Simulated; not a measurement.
# G0W0 on several functionals: WO3 (P6/mmm), part 2 of 2

Aim: G0W0 for WO3 (P6/mmm) on several starting functionals, at one mesh, band count and screening cutoff.

G0W0 on several functionals, plane waves, PAW. Known limits of the many-body steps: not at the basis limit; no spin-orbit coupling; coarse k mesh.

So far. Step 2 (G0W0 on LDA): The gap on the mesh goes from 0.49 eV to 1.27 eV, a correction of +0.79 eV. Between the two edge states, bare exchange in place of the xc potential would open the gap by 9.71 eV, and correlation takes back 8.92 eV.

In doubt: masses and optical values from hybrid runs of this build are listed as unsure (steps 3, 4), which bears on the screening that GW takes from such a start.

**3. G0W0 on HSE06**

The same correction from a different start measures what one shot leaves open.

This step: G0W0 on HSE06, plane waves, PAW.

input.yaml

```yaml
crystal:
  lattice:
    - [7.298, 0.0, 0.0]
    - [-3.649, 6.3202533968, 0.0]
    - [0.0, 0.0, 3.899]
  atoms:
    - { symbol: W, position: [0.5, 0.0, 0.0] }
    - { symbol: W, position: [0.5, 0.5, 0.0] }
    - { symbol: W, position: [0.0, 0.5, 0.0] }
    - { symbol: O, position: [0.5, 0.0, 0.5] }
    - { symbol: O, position: [0.5, 0.5, 0.5] }
    - { symbol: O, position: [0.0, 0.5, 0.5] }
    - { symbol: O, position: [0.212, 0.424, 0.0] }
    - { symbol: O, position: [0.788, 0.212, 0.0] }
    - { symbol: O, position: [0.576, 0.788, 0.0] }
    - { symbol: O, position: [0.788, 0.576, 0.0] }
    - { symbol: O, position: [0.212, 0.788, 0.0] }
    - { symbol: O, position: [0.424, 0.212, 0.0] }
kpoints:
  mp_grid: { grid: [3, 3, 4] }
hamiltonian:
  xc: hse06
scf:
  occupations: { method: fixed }
gw:
  n_empty_bands: 986
  ecut_chi: 180.0
  qp_bands: [v4, c4]
  qp_kpoints: band_edges
  screening: { model: contour_deformation }
```

Command:

```sh
$ dft run input.yaml --threads 3 --pin off --max-ram 92160MiB --backend cuda --events-out ev --progress --plain --runs-dir out --devices 1 --max-vram 13GiB
```

Numbers of over 12 decimals in the logs are rounded to 6 here.

What it wrote:

```text
GPUs: using 1 of 1 available (devices: 1).
[...]
davidson cushion auto → on  (no smearing: the cushion is to keep the highest requested band from converging to the state above it; pin scf.eigensolver.cushion to override)
[...]
GPU FFT provider: cuFFT
GPU libraries: cuBLAS 13.8.2, cuFFT 12.4.0, cuSOLVER 12.3.4
Crystal: 12 atoms, lattice volume = 179.842 Å³
Basis set: ecut = 420 eV, 3493 PW (Γ)
Bands: 60, of which v1, the nominal top of the filled ones, is band 48 counted from 1 (47 counted from 0)
Symmetry: 24 space group operations
[...]
k-points: 9 of 36
[...]
GPU buffer pool allocated for 67500 grid points (all kernels)
[...]
SCF iter   1: F=—  HF=-36264.471602 eV  |F-HF|=—  |Δ(HF+E_count)|=         —  Δρ=5.55e-3  dr2=6.64e-2  ethr=1.77e-3  ⟨swp⟩=6.7  Hψ=2401  notcnv=0
[...]
SCF iter   6: F=-36264.463291 eV  HF=-36264.463290 eV  |F-HF|=6.49e-7  |Δ(HF+E_count)|=   2.49e-5  Δρ=3.87e-5  dr2=1.19e-6  ethr=6.98e-8  ⟨swp⟩=3.0  Hψ=1329  notcnv=0
SCF 1 stopped early in 6 iterations: F = -36264.463291 eV  dr2 = 1.19e-6
[...]
GPU FFT provider: cuFFT
GPU libraries: cuBLAS 13.8.2, cuFFT 12.4.0, cuSOLVER 12.3.4
[...]
GPU buffer pool allocated for 67500 grid points (all kernels)
[...]
Free energy (F): -36263.792489 eV
Frozen-core exchange: fock
[...]
Internal energy: -36263.792489 eV  (E = F + TS)
E sigma→0 (E₀):  -36263.792489 eV
Fermi energy:    3.929306 eV
[...]
--- Band table (eV; the first three rows and the last of 9) ---
  k-point 0: bands = [... 44 lower, 2.8203, 2.9718, 3.0142, 3.0142, 5.5833, 5.7104, 5.7104, 7.5110, ... 2 higher]
  k-point 1: bands = [... 44 lower, 2.5325, 3.2457, 3.3102, 3.3102, 7.5290, 7.5290, 7.5310, 7.6117, ... 2 higher]
  k-point 2: bands = [... 44 lower, 2.5411, 3.8483, 3.9293, 3.9293, 7.5440, 7.5440, 9.0466, 9.1031, ... 2 higher]
  k-point 8: bands = [... 44 lower, 3.0496, 3.6053, 3.7000, 3.7000, 7.6491, 9.3286, 9.3286, 9.3423, ... 2 higher]
  guard bands above this table: 6 of the run's 60 bands. The solve was not asked for them (output.publish_guard_bands: true or output.eigenvalues: true publishes all)
[...]
0    45      2.8203   -26.4047     3.8868   -22.7395  0.7373     3.0409     3.0418  root
     0    46      2.9718   -25.6455     4.1730   -21.7419  0.7160     3.2395     3.2411  root
     0    47      3.0142   -25.7745     4.1572   -21.8874  0.7182     3.2828     3.2843  root
     0    48      3.0142   -25.7745     4.1572   -21.8874  0.7182     3.2828     3.2843  root
     0    49      5.5833   -15.0334    -4.2416   -19.4665  0.7916     5.7753     5.7748  root
     0    50      5.7104   -15.1347    -4.3181   -19.6464  0.7903     5.9045     5.9040  root
     0    51      5.7104   -15.1347    -4.3181   -19.6464  0.7903     5.9045     5.9040  root
     0    52      7.5110   -16.9149    -4.2125   -21.4629  0.7709     7.8482     7.8465  root
[...]
8    49      7.6491   -16.0236    -4.3530   -20.6445  0.7710     7.9181     7.9169  root
     8    50      9.3286   -16.6324    -4.8731   -21.7426  0.7341     9.5671     9.5657  root
     8    51      9.3286   -16.6324    -4.8731   -21.7426  0.7341     9.5671     9.5657  root
     8    52      9.3423   -16.6465    -5.0004   -21.8949  0.7386     9.5918     9.5903  root
```

Wall time 2.6 min (1 × NVIDIA H100 80GB HBM3 (shared by 6 runs) with 3 threads of AMD EPYC 7R13 (Zen 3), shared host); peak memory 3.7 GiB; 3.5 min of CPU time.

Numbers from this step:

* bands summed: 1034
* RPA ε∞ on this mesh (eigenvalues): 5.188, 5.188, 6.901
* plane waves in the screening matrix: 975
* q-points in the mesh: 36
* G0W0 gap on the mesh: 1.513 eV
* k of the valence top: 0, 0, -0.5
* k of the conduction bottom: 0, 0, 0
* starting gap on the mesh: 1.654 eV
* Z at the valence top: 0.7217
* Z at the conduction bottom: 0.7916
* least direct G0W0 gap on the computed points: 2.490 eV

Against the run with 3×3×4 mesh, 986 empty bands, screening to 180 eV on LDA, the gap moves by +0.24 eV, while the start moved by +1.17 eV.

**4. G0W0 on PBE0**

This step: G0W0 on PBE0, plane waves, PAW.

input.yaml: that of step 3 with these lines changed.

```diff
@@ -21,3 +21,3 @@
 hamiltonian:
-  xc: hse06
+  xc: pbe0
 scf:
```

What it wrote:

```text
GPUs: using 1 of 1 available (devices: 1).
[...]
GPU FFT provider: cuFFT
GPU libraries: cuBLAS 13.8.2, cuFFT 12.4.0, cuSOLVER 12.3.4
Crystal: 12 atoms, lattice volume = 179.842 Å³
Basis set: ecut = 420 eV, 3493 PW (Γ)
Bands: 60, of which v1, the nominal top of the filled ones, is band 48 counted from 1 (47 counted from 0)
Symmetry: 24 space group operations
[...]
k-points: 9 of 36
[...]
0    51      6.0426   -15.1015    -4.2177   -19.2657  0.8059     5.9892     5.9891  root
     0    52      7.8755   -16.8837    -4.0988   -21.0580  0.7881     7.9511     7.9510  root
[...]
8    49      8.0138   -15.9936    -4.2318   -20.2372  0.7884     8.0255     8.0255  root
     8    50      9.7225   -16.6106    -4.7075   -21.3108  0.7571     9.7152     9.7152  root
     8    51      9.7225   -16.6106    -4.7075   -21.3108  0.7571     9.7152     9.7152  root
     8    52      9.7361   -16.6298    -4.8301   -21.4652  0.7608     9.7414     9.7414  root
[key lines of the parts left out:]
Free energy (F): -36257.131194 eV
Fermi energy:    3.534009 eV
```

Wall time 2.5 min (1 × NVIDIA H100 80GB HBM3 (shared by 6 runs) with 3 threads); peak memory 3.7 GiB.

Numbers from this step:

| Quantity | Value |
| --- | --- |
| bands summed | 1034 |
| RPA ε∞ on this mesh (eigenvalues) | 4.643, 4.643, 5.843 |
| plane waves in the screening matrix | 975 |
| G0W0 gap on the mesh | 1.743 eV |
| k of the valence top | 0, 0, -0.5 |
| k of the conduction bottom | 0, 0, 0 |
| starting gap on the mesh | 2.377 eV |
| least direct G0W0 gap on the computed points | 2.733 eV |

Against the run with 3×3×4 mesh, 986 empty bands, screening to 180 eV on HSE06, the gap moves by +0.23 eV, while the start moved by +0.72 eV.

**5. The starts together**

All on the 3×3×4 mesh with 986 empty bands and screening to 180 eV. Times are wall times on 1 × NVIDIA H100 80GB HBM3 (shared by 6 runs) with 3 threads of AMD EPYC 7R13 (Zen 3), shared host, good to a factor of about two.

```
start  starting gap (eV)  shift (eV)  G0W0 gap (eV)  RPA ε∞ (harmonic mean)  Z (valence, conduction)     time
  LDA               0.49       +0.79           1.27                   10.11               0.67, 0.75     72 s
HSE06               1.65       −0.14           1.51                    5.66               0.72, 0.79  2.6 min
 PBE0               2.38       −0.63           1.74                    4.98               0.74, 0.81  2.5 min
```

How the two edges are built up, in eV (the quasiparticle level is the starting level plus Σx plus Σc less Vxc):

```
  run               edge  start      Σx     Σc     Vxc     Z    QP
  LDA        valence top   4.63  -26.18   4.58  -21.45  0.67  4.49
  LDA  conduction bottom   5.12  -15.49  -4.34  -20.47  0.75  5.76
HSE06        valence top   3.93  -26.32   4.23  -22.42  0.72  4.26
HSE06  conduction bottom   5.58  -15.03  -4.24  -19.47  0.79  5.77
 PBE0        valence top   3.53  -26.33   4.08  -22.83  0.74  4.12
 PBE0  conduction bottom   5.91  -15.00  -4.14  -19.09  0.81  5.86
```

For a hybrid start, Vxc holds its share of exact exchange.

**6. What came out**

| Quantity | Value |
| --- | --- |
| G0W0@LDA | 1.27 eV (start 0.49 eV) |
| G0W0@HSE06 | 1.51 eV (start 1.65 eV) |
| G0W0@PBE0 | 1.74 eV (start 2.38 eV) |
| known limits | not at the basis limit; no spin-orbit coupling; coarse k mesh |

**Reading.** The starting gaps span 1.89 eV and the G0W0 gaps 0.47 eV. Between LDA and PBE0, 0.47 eV of the 1.89 eV survives, 25 %. On HSE06 and PBE0 the correction is negative: that start lies above its own G0W0 value. The smallest correction, −0.14 eV, is on HSE06, the start nearest to reproducing itself. Bands and cutoff are finite, so the gap is not at the basis limit. The miss can reach some tenths of an eV and take either sign; the mesh is an error of its own. The 3×3×4 mesh is coarse for this cell (its supercell is 16 Å along the shortest edge). The RPA ε∞ on it, from the LDA start, is 8.56 and 15.86; such meshes misread the long-range screening, most where the gap is narrow. The program warns that the mesh is coarse for exact exchange, which bears on the hybrid start's gap. The many-body steps are scalar-relativistic: spin-orbit coupling is not in them.

[Paths, hosts, dates, memory and timing lines, banners, echoed tables and standing remarks are left out of the program output.]

[Logs are printed without paths, hosts, clocks, repeated set-up lines and the standing remarks that a program may print on its own settings, such as how far it seeks lower states.]

[Runs of the session that timed out or met a known fault of the program may be left out.]

[Cells called generated may have been cut or substituted from an entry of the Crystallography Open Database or the Materials Project.]

[Hosts, paths, dates, database ids (printed as entryN), source tags and the programs' standing remarks are cut or masked in the printed files.]
